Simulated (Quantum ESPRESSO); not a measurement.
## TiB2 (P6/mmm): functionals and potentials for phonons

How much do the vibrations of TiB2 (P6/mmm) move from one level of theory to another?

Program: Quantum ESPRESSO 7.5. Level of theory: DFT LDA, scalar-relativistic, plane waves, PseudoDojo norm-conserving pseudopotentials. Results are calculated unless marked as measured.

### Step 1. Set-up

Symmetry: P6/mmm, No. 191, hexagonal system. Conventional cell: a = 3.029 Å, b = 3.029 Å, c = 3.228 Å, α = 90.00°, β = 90.00°, γ = 120.00°. Nearest to Ti lie 12 B at 2.38 Å. Nearest to B lie 3 B at 1.75 Å and 6 Ti at 2.38 Å. Farther neighbours are not listed.

### Step 2. A first look

Before anything dear is run, a loose run with smearing shows whether this is a metal and how far the cell is from rest.

File probe.in:

```
 &control
    calculation='scf',
    prefix='x',
    outdir='./tmp',
    pseudo_dir='./pseudo',
    tprnfor=.true.,
    tstress=.true.,
    verbosity='high',
 /
 &system
    ibrav=0,
    nat=3,
    ntyp=2,
    ecutwfc=84.0,
    occupations='smearing',
    smearing='gaussian',
    degauss=0.01,
 /
 &electrons
    conv_thr=1.0d-07,
    mixing_beta=0.7,
    electron_maxstep=100,
 /
ATOMIC_SPECIES
 Ti     47.8670  Ti.upf
 B      10.8100  B.upf
CELL_PARAMETERS angstrom
     3.029200000    0.000000000    0.000000000
    -1.514600000    2.623364150    0.000000000
     0.000000000    0.000000000    3.228400000
ATOMIC_POSITIONS crystal
 Ti     0.000000000   0.000000000   0.000000000
 B      0.333333330   0.666666670   0.500000000
 B      0.666666670   0.333333330   0.500000000
K_POINTS automatic
 6 6 6 0 0 0
```

The run is started by

```console
$ OMP_NUM_THREADS=1 mpirun -n 8 pw.x -nk 8 -in probe.in > probe.out
```

Output:

```text
[banners, grids, parts of the stress and lines that vanish by symmetry left out]
Program PWSCF v.7.5
     Message from routine setup:
     using ibrav=0 with symmetry is DISCOURAGED, use correct ibrav instead
[...]
kinetic-energy cutoff     =      84.0000  Ry
     charge density cutoff     =     336.0000  Ry
     scf convergence threshold =      1.0E-07
[...]
Exchange-correlation= SLA  PW   NOGX NOGC
                           (   1   4   0   0   0   0   0)
[...]
24 Sym. Ops., with inversion, found
[...]
(     0          1          0      )
                  (     0          0          1      )
[...]
(  0.0000000  1.0000000  0.0000000 )
                  (  0.0000000  0.0000000  1.0000000 )
[...]
(     0         -1          0      )
                  (     0          0          1      )
[...]
(    -1          0          0      )
                  (     0          0          1      )
[...]
( -0.8660254 -0.5000000  0.0000000 )
                  (  0.0000000  0.0000000  1.0000000 )
[...]
number of k points=    28  Gaussian smearing, width (Ry)=  0.0100
[...]
End of self-consistent calculation
[...]
the Fermi energy is    14.6429 ev
!    total energy              =    -130.77110484 Ry
[...]
convergence has been achieved in   9 iterations
[...]
atom    1 type  1   force =     0.00000000    0.00000000   -0.00000000
     atom    2 type  2   force =    -0.00000000   -0.00000000   -0.00000000
     atom    3 type  2   force =    -0.00000000   -0.00000000    0.00000000
[...]
Total force =     0.000000     Total SCF correction =     0.000000
[...]
total   stress  (Ry/bohr**3)                   (kbar)     P=     -108.01
[...]
XML data file, charge density, pseudopotentials, collected wavefunctions

   JOB DONE.
```

It took 2.4 s on 8 MPI ranks of Arm Neoverse V2, shared host; 18 s of CPU time.

Numbers from this step:

| Quantity | Value |
| --- | --- |
| volume per atom | 8.552 Å³ |
| pressure | -10.80 GPa |
| gap on the k-mesh | 0 eV |

No gap opens on this mesh, so smearing is kept; the start stands at -11 GPa.

### Step 3. Relaxation

The relaxation runs at a cutoff a fifth above that of the response, since stress converges more slowly with the basis than frequencies do. Forces and stress are brought to rest with tight thresholds.

File relax.in:

```
 &control
    calculation='vc-relax',
    prefix='x',
    outdir='./tmp',
    pseudo_dir='./pseudo',
    tprnfor=.true.,
    tstress=.true.,
    forc_conv_thr=2.0d-05,
    etot_conv_thr=1.0d-07,
    nstep=40,
 /
 &system
    ibrav=0,
    nat=3,
    ntyp=2,
    ecutwfc=101,
    occupations='smearing',
    smearing='mv',
    degauss=0.02,
 /
 &electrons
    conv_thr=1.0d-11,
    mixing_beta=0.7,
    electron_maxstep=100,
 /
 &ions
 /
 &cell
    press_conv_thr=0.2,
 /
ATOMIC_SPECIES
 Ti     47.8670  Ti.upf
 B      10.8100  B.upf
CELL_PARAMETERS angstrom
     3.029200000    0.000000000    0.000000000
    -1.514600000    2.623364150    0.000000000
     0.000000000    0.000000000    3.228400000
ATOMIC_POSITIONS crystal
 Ti     0.000000000   0.000000000   0.000000000
 B      0.333333330   0.666666670   0.500000000
 B      0.666666670   0.333333330   0.500000000
K_POINTS automatic
 15 15 12 0 0 0
```

The run is started by

```console
$ OMP_NUM_THREADS=1 mpirun -n 8 pw.x -nk 8 -in relax.in > relax.out
```

Output:

```text
[banners, grids, parts of the stress and lines that vanish by symmetry left out]
[banner, memory and clock lines left out]
Program PWSCF v.7.5

[...]
kinetic-energy cutoff     =     101.0000  Ry
     charge density cutoff     =     404.0000  Ry
     scf convergence threshold =      1.0E-11
[...]
energy convergence thresh.=      1.0E-07
     force convergence thresh. =      2.0E-05
     press convergence thresh. =      2.0E-01
     Exchange-correlation= SLA  PW   NOGX NOGC
                           (   1   4   0   0   0   0   0)
[...]
24 Sym. Ops., with inversion, found
[...]
number of k points=   189  Marzari-Vanderbilt smearing, width (Ry)=  0.0200
[...]
End of self-consistent calculation
[...]
the Fermi energy is    14.8984 ev
!    total energy              =    -130.77410484 Ry
[...]
convergence has been achieved in  13 iterations
[...]
atom    1 type  1   force =    -0.00000000    0.00000000    0.00000000
     atom    2 type  2   force =     0.00000000    0.00000000    0.00000000
     atom    3 type  2   force =    -0.00000000   -0.00000000   -0.00000000
     Total force =     0.000000     Total SCF correction =     0.000000
[...]
total   stress  (Ry/bohr**3)                   (kbar)     P=     -111.58
[...]
number of bfgs steps    =   0
[...]
CELL_PARAMETERS (angstrom)
[...]
ATOMIC_POSITIONS (crystal)
Ti              -0.0000000000        0.0000000000        0.0000000000
B                0.3333333300        0.6666666700        0.5000000000
B                0.6666666700        0.3333333300        0.5000000000
[...]
New effective cutoffs (rho, wfc):  420.94  105.30
[...]
End of self-consistent calculation
[...]
the Fermi energy is    15.8498 ev
!    total energy              =    -130.77675554 Ry
[...]
convergence has been achieved in   8 iterations
[...]
atom    1 type  1   force =    -0.00000000   -0.00000000    0.00000000
     atom    2 type  2   force =     0.00000000    0.00000000    0.00000000
     atom    3 type  2   force =    -0.00000000    0.00000000    0.00000000
     Total force =     0.000000     Total SCF correction =     0.000000
[...]
total   stress  (Ry/bohr**3)                   (kbar)     P=       39.60
[...]
number of bfgs steps    =   1
[...]
CELL_PARAMETERS (angstrom)
[...]
ATOMIC_POSITIONS (crystal)
Ti              -0.0000000000        0.0000000000        0.0000000000
[...]
New effective cutoffs (rho, wfc):  419.52  104.99
[...]
End of self-consistent calculation
[...]
the Fermi energy is    15.6153 ev
!    total energy              =    -130.77712467 Ry
[...]
convergence has been achieved in   9 iterations
[...]
atom    1 type  1   force =     0.00000000    0.00000000    0.00000000
     atom    2 type  2   force =    -0.00000000   -0.00000000   -0.00000000
     atom    3 type  2   force =    -0.00000000    0.00000000    0.00000000
     Total force =     0.000000     Total SCF correction =     0.000000
[...]
total   stress  (Ry/bohr**3)                   (kbar)     P=       -1.96
[...]
number of bfgs steps    =   2
[...]
CELL_PARAMETERS (angstrom)
[...]
ATOMIC_POSITIONS (crystal)
[...]
New effective cutoffs (rho, wfc):  420.57  105.27
[...]
End of self-consistent calculation
[...]
the Fermi energy is    15.6274 ev
!    total energy              =    -130.77713195 Ry
[...]
convergence has been achieved in   8 iterations
[...]
atom    1 type  1   force =     0.00000000   -0.00000000   -0.00000000
     atom    2 type  2   force =    -0.00000000   -0.00000000   -0.00000000
     atom    3 type  2   force =     0.00000000    0.00000000    0.00000000
     Total force =     0.000000     Total SCF correction =     0.000000
[...]
total   stress  (Ry/bohr**3)                   (kbar)     P=       -0.40
[...]
number of bfgs steps    =   3
[...]
CELL_PARAMETERS (angstrom)
[...]
ATOMIC_POSITIONS (crystal)
[...]
New effective cutoffs (rho, wfc):  420.85  105.35
[...]
End of self-consistent calculation
[...]
the Fermi energy is    15.6306 ev
!    total energy              =    -130.77713230 Ry
[...]
convergence has been achieved in   7 iterations
[...]
atom    1 type  1   force =     0.00000000    0.00000000    0.00000000
     atom    2 type  2   force =    -0.00000000    0.00000000   -0.00000000
     atom    3 type  2   force =     0.00000000   -0.00000000    0.00000000
     Total force =     0.000000     Total SCF correction =     0.000000
[...]
total   stress  (Ry/bohr**3)                   (kbar)     P=        0.00
[...]
number of bfgs steps    =   4
[...]
small trust_radius: resetting bfgs history
[...]
CELL_PARAMETERS (angstrom)
[...]
ATOMIC_POSITIONS (crystal)
[...]
New effective cutoffs (rho, wfc):  420.85  105.35
[...]
End of self-consistent calculation
[...]
the Fermi energy is    15.6306 ev
!    total energy              =    -130.77713230 Ry
[...]
convergence has been achieved in   3 iterations
[...]
atom    1 type  1   force =    -0.00000000   -0.00000000    0.00000000
     atom    2 type  2   force =     0.00000000    0.00000000    0.00000000
     atom    3 type  2   force =    -0.00000000   -0.00000000    0.00000000
     Total force =     0.000000     Total SCF correction =     0.000000
[...]
total   stress  (Ry/bohr**3)                   (kbar)     P=       -0.00
[...]
bfgs converged in   6 scf cycles and   5 bfgs steps
[...]
End of BFGS Geometry Optimization
     Final enthalpy           =    -130.7771322950 Ry
     File ./tmp/x.bfgs deleted, as requested
[...]
CELL_PARAMETERS (angstrom)
[...]
ATOMIC_POSITIONS (crystal)
[...]
B                0.3333333300        0.6666666700        0.5000000000
B                0.6666666700        0.3333333300        0.5000000000
[...]
Final scf calculation at the relaxed structure.
[...]
kinetic-energy cutoff     =     101.0000  Ry
     charge density cutoff     =     404.0000  Ry
     scf convergence threshold =      1.0E-13
[...]
press convergence thresh. =      2.0E-01
     Exchange-correlation= SLA  PW   NOGX NOGC
                           (   1   4   0   0   0   0   0)
[...]
24 Sym. Ops., with inversion, found
[...]
number of k points=   189  Marzari-Vanderbilt smearing, width (Ry)=  0.0200
[...]
End of self-consistent calculation
[...]
the Fermi energy is    15.6306 ev
!    total energy              =    -130.77712853 Ry
[...]
convergence has been achieved in  15 iterations
[...]
atom    1 type  1   force =     0.00000000    0.00000000   -0.00000000
     atom    2 type  2   force =    -0.00000000   -0.00000000    0.00000000
     atom    3 type  2   force =     0.00000000    0.00000000   -0.00000000
     Total force =     0.000000     Total SCF correction =     0.000000
[...]
total   stress  (Ry/bohr**3)                   (kbar)     P=       -0.00
[...]
XML data file, charge density, pseudopotentials, collected wavefunctions
```

The job ended after 78 s (8 MPI ranks; 10 min of CPU time).

Step by step:

| step | energy less that of the first step (eV) | largest force (eV/Å) | pressure (GPa) | volume (Å³) |
| --- | --- | --- | --- | --- |
| 1 | 0.0000 | 0.0000 | -11.16 | 25.66 |
| 2 | -0.0361 | 0.0000 | 3.96 | 24.22 |
| 3 | -0.0411 | 0.0000 | -0.20 | 24.56 |
| 4 | -0.0412 | 0.0000 | -0.04 | 24.54 |
| 5 | -0.0412 | 0.0000 | 0.00 | 24.54 |
| 6 | -0.0412 | 0.0000 | 0.00 | 24.54 |
| 7 | -0.0411 | 0.0000 | 0.00 | 24.54 |

| conventional cell, symmetrised | before | after | change |
| --- | --- | --- | --- |
| a (Å) | 3.029 | 2.994 | -1.2 % |
| b (Å) | 3.029 | 2.994 | -1.2 % |
| c (Å) | 3.228 | 3.161 | -2.1 % |
| volume (Å³/atom) | 8.55 | 8.18 | -4.4 % |

Final coordinates:

```
CELL_PARAMETERS angstrom
2.99397 0.00000 0.00000
-1.49699 2.59286 0.00000
0.00000 0.00000 3.16076
ATOMIC_POSITIONS crystal
Ti 0.00000 0.00000 0.00000
B 0.33333 0.66667 0.50000
B 0.66667 0.33333 0.50000
```

The last row of the table of steps is pw.x's closing run on a basis chosen anew for the final cell, so its energy can jump.

Read from the output:

```yaml
volume_per_atom: 8.179 Å³
pressure: 0 GPa
```

The volume changes by -4.4 % from the cell with which this run began.

### Step 4. Self-consistent run for the response

The response is built on this ground state, so it is converged far tighter than an energy would need. Smearing stays on, as the first look found no gap above 0.3 eV.

File scf.in:

```
 &control
    calculation='scf',
    prefix='x',
    outdir='./tmp',
    pseudo_dir='./pseudo',
    tprnfor=.true.,
    tstress=.true.,
 /
 &system
    ibrav=0,
    nat=3,
    ntyp=2,
    ecutwfc=84.0,
    occupations='smearing',
    smearing='mv',
    degauss=0.02,
 /
 &electrons
    conv_thr=1.0d-12,
    mixing_beta=0.7,
    electron_maxstep=100,
 /
ATOMIC_SPECIES
 Ti     47.8670  Ti.upf
 B      10.8100  B.upf
CELL_PARAMETERS angstrom
     2.993974625    0.000000000    0.000000000
    -1.496987312    2.592858084    0.000000000
     0.000000000    0.000000000    3.160757846
ATOMIC_POSITIONS crystal
 Ti     0.000000000   0.000000000   0.000000000
 B      0.333333333   0.666666667   0.500000000
 B      0.666666667   0.333333333   0.500000000
K_POINTS automatic
 15 15 12 0 0 0
```

The run is started by

```console
$ OMP_NUM_THREADS=1 mpirun -n 8 pw.x -nk 8 -in scf.in > scf.out
```

Output:

```text
[banners, grids, parts of the stress and lines that vanish by symmetry left out]
[banner, memory and clock lines left out]
Program PWSCF v.7.5

[...]
kinetic-energy cutoff     =      84.0000  Ry
     charge density cutoff     =     336.0000  Ry
     scf convergence threshold =      1.0E-12
[...]
Exchange-correlation= SLA  PW   NOGX NOGC
                           (   1   4   0   0   0   0   0)
[...]
24 Sym. Ops., with inversion, found
[...]
number of k points=   189  Marzari-Vanderbilt smearing, width (Ry)=  0.0200
[...]
End of self-consistent calculation
[...]
the Fermi energy is    15.6306 ev
!    total energy              =    -130.77709853 Ry
[...]
convergence has been achieved in  16 iterations
[...]
atom    1 type  1   force =     0.00000000    0.00000000   -0.00000000
     atom    2 type  2   force =     0.00000000   -0.00000000    0.00000000
     atom    3 type  2   force =     0.00000000    0.00000000    0.00000000
     Total force =     0.000000     Total SCF correction =     0.000000
[...]
total   stress  (Ry/bohr**3)                   (kbar)     P=       -0.13
[...]
XML data file, charge density, pseudopotentials, collected wavefunctions
```

Wall time 14 s (8 MPI ranks); 1.9 min of CPU time.

Read from the output:

```
pressure : -0.01233 GPa
```

The cell stands at -0.012 GPa, close enough for phonons.

(Part 1 of 4 ends here.)

[Host names and launcher messages were left out of these logs when they were recorded.]

[Logs are printed without paths, hosts, clocks, repeated set-up lines and the standing remarks that a program may print on its own settings, such as how far it seeks lower states.]

[Hosts, paths, dates, database ids (printed as entryN), source tags and the programs' standing remarks are cut or masked in the printed files.]
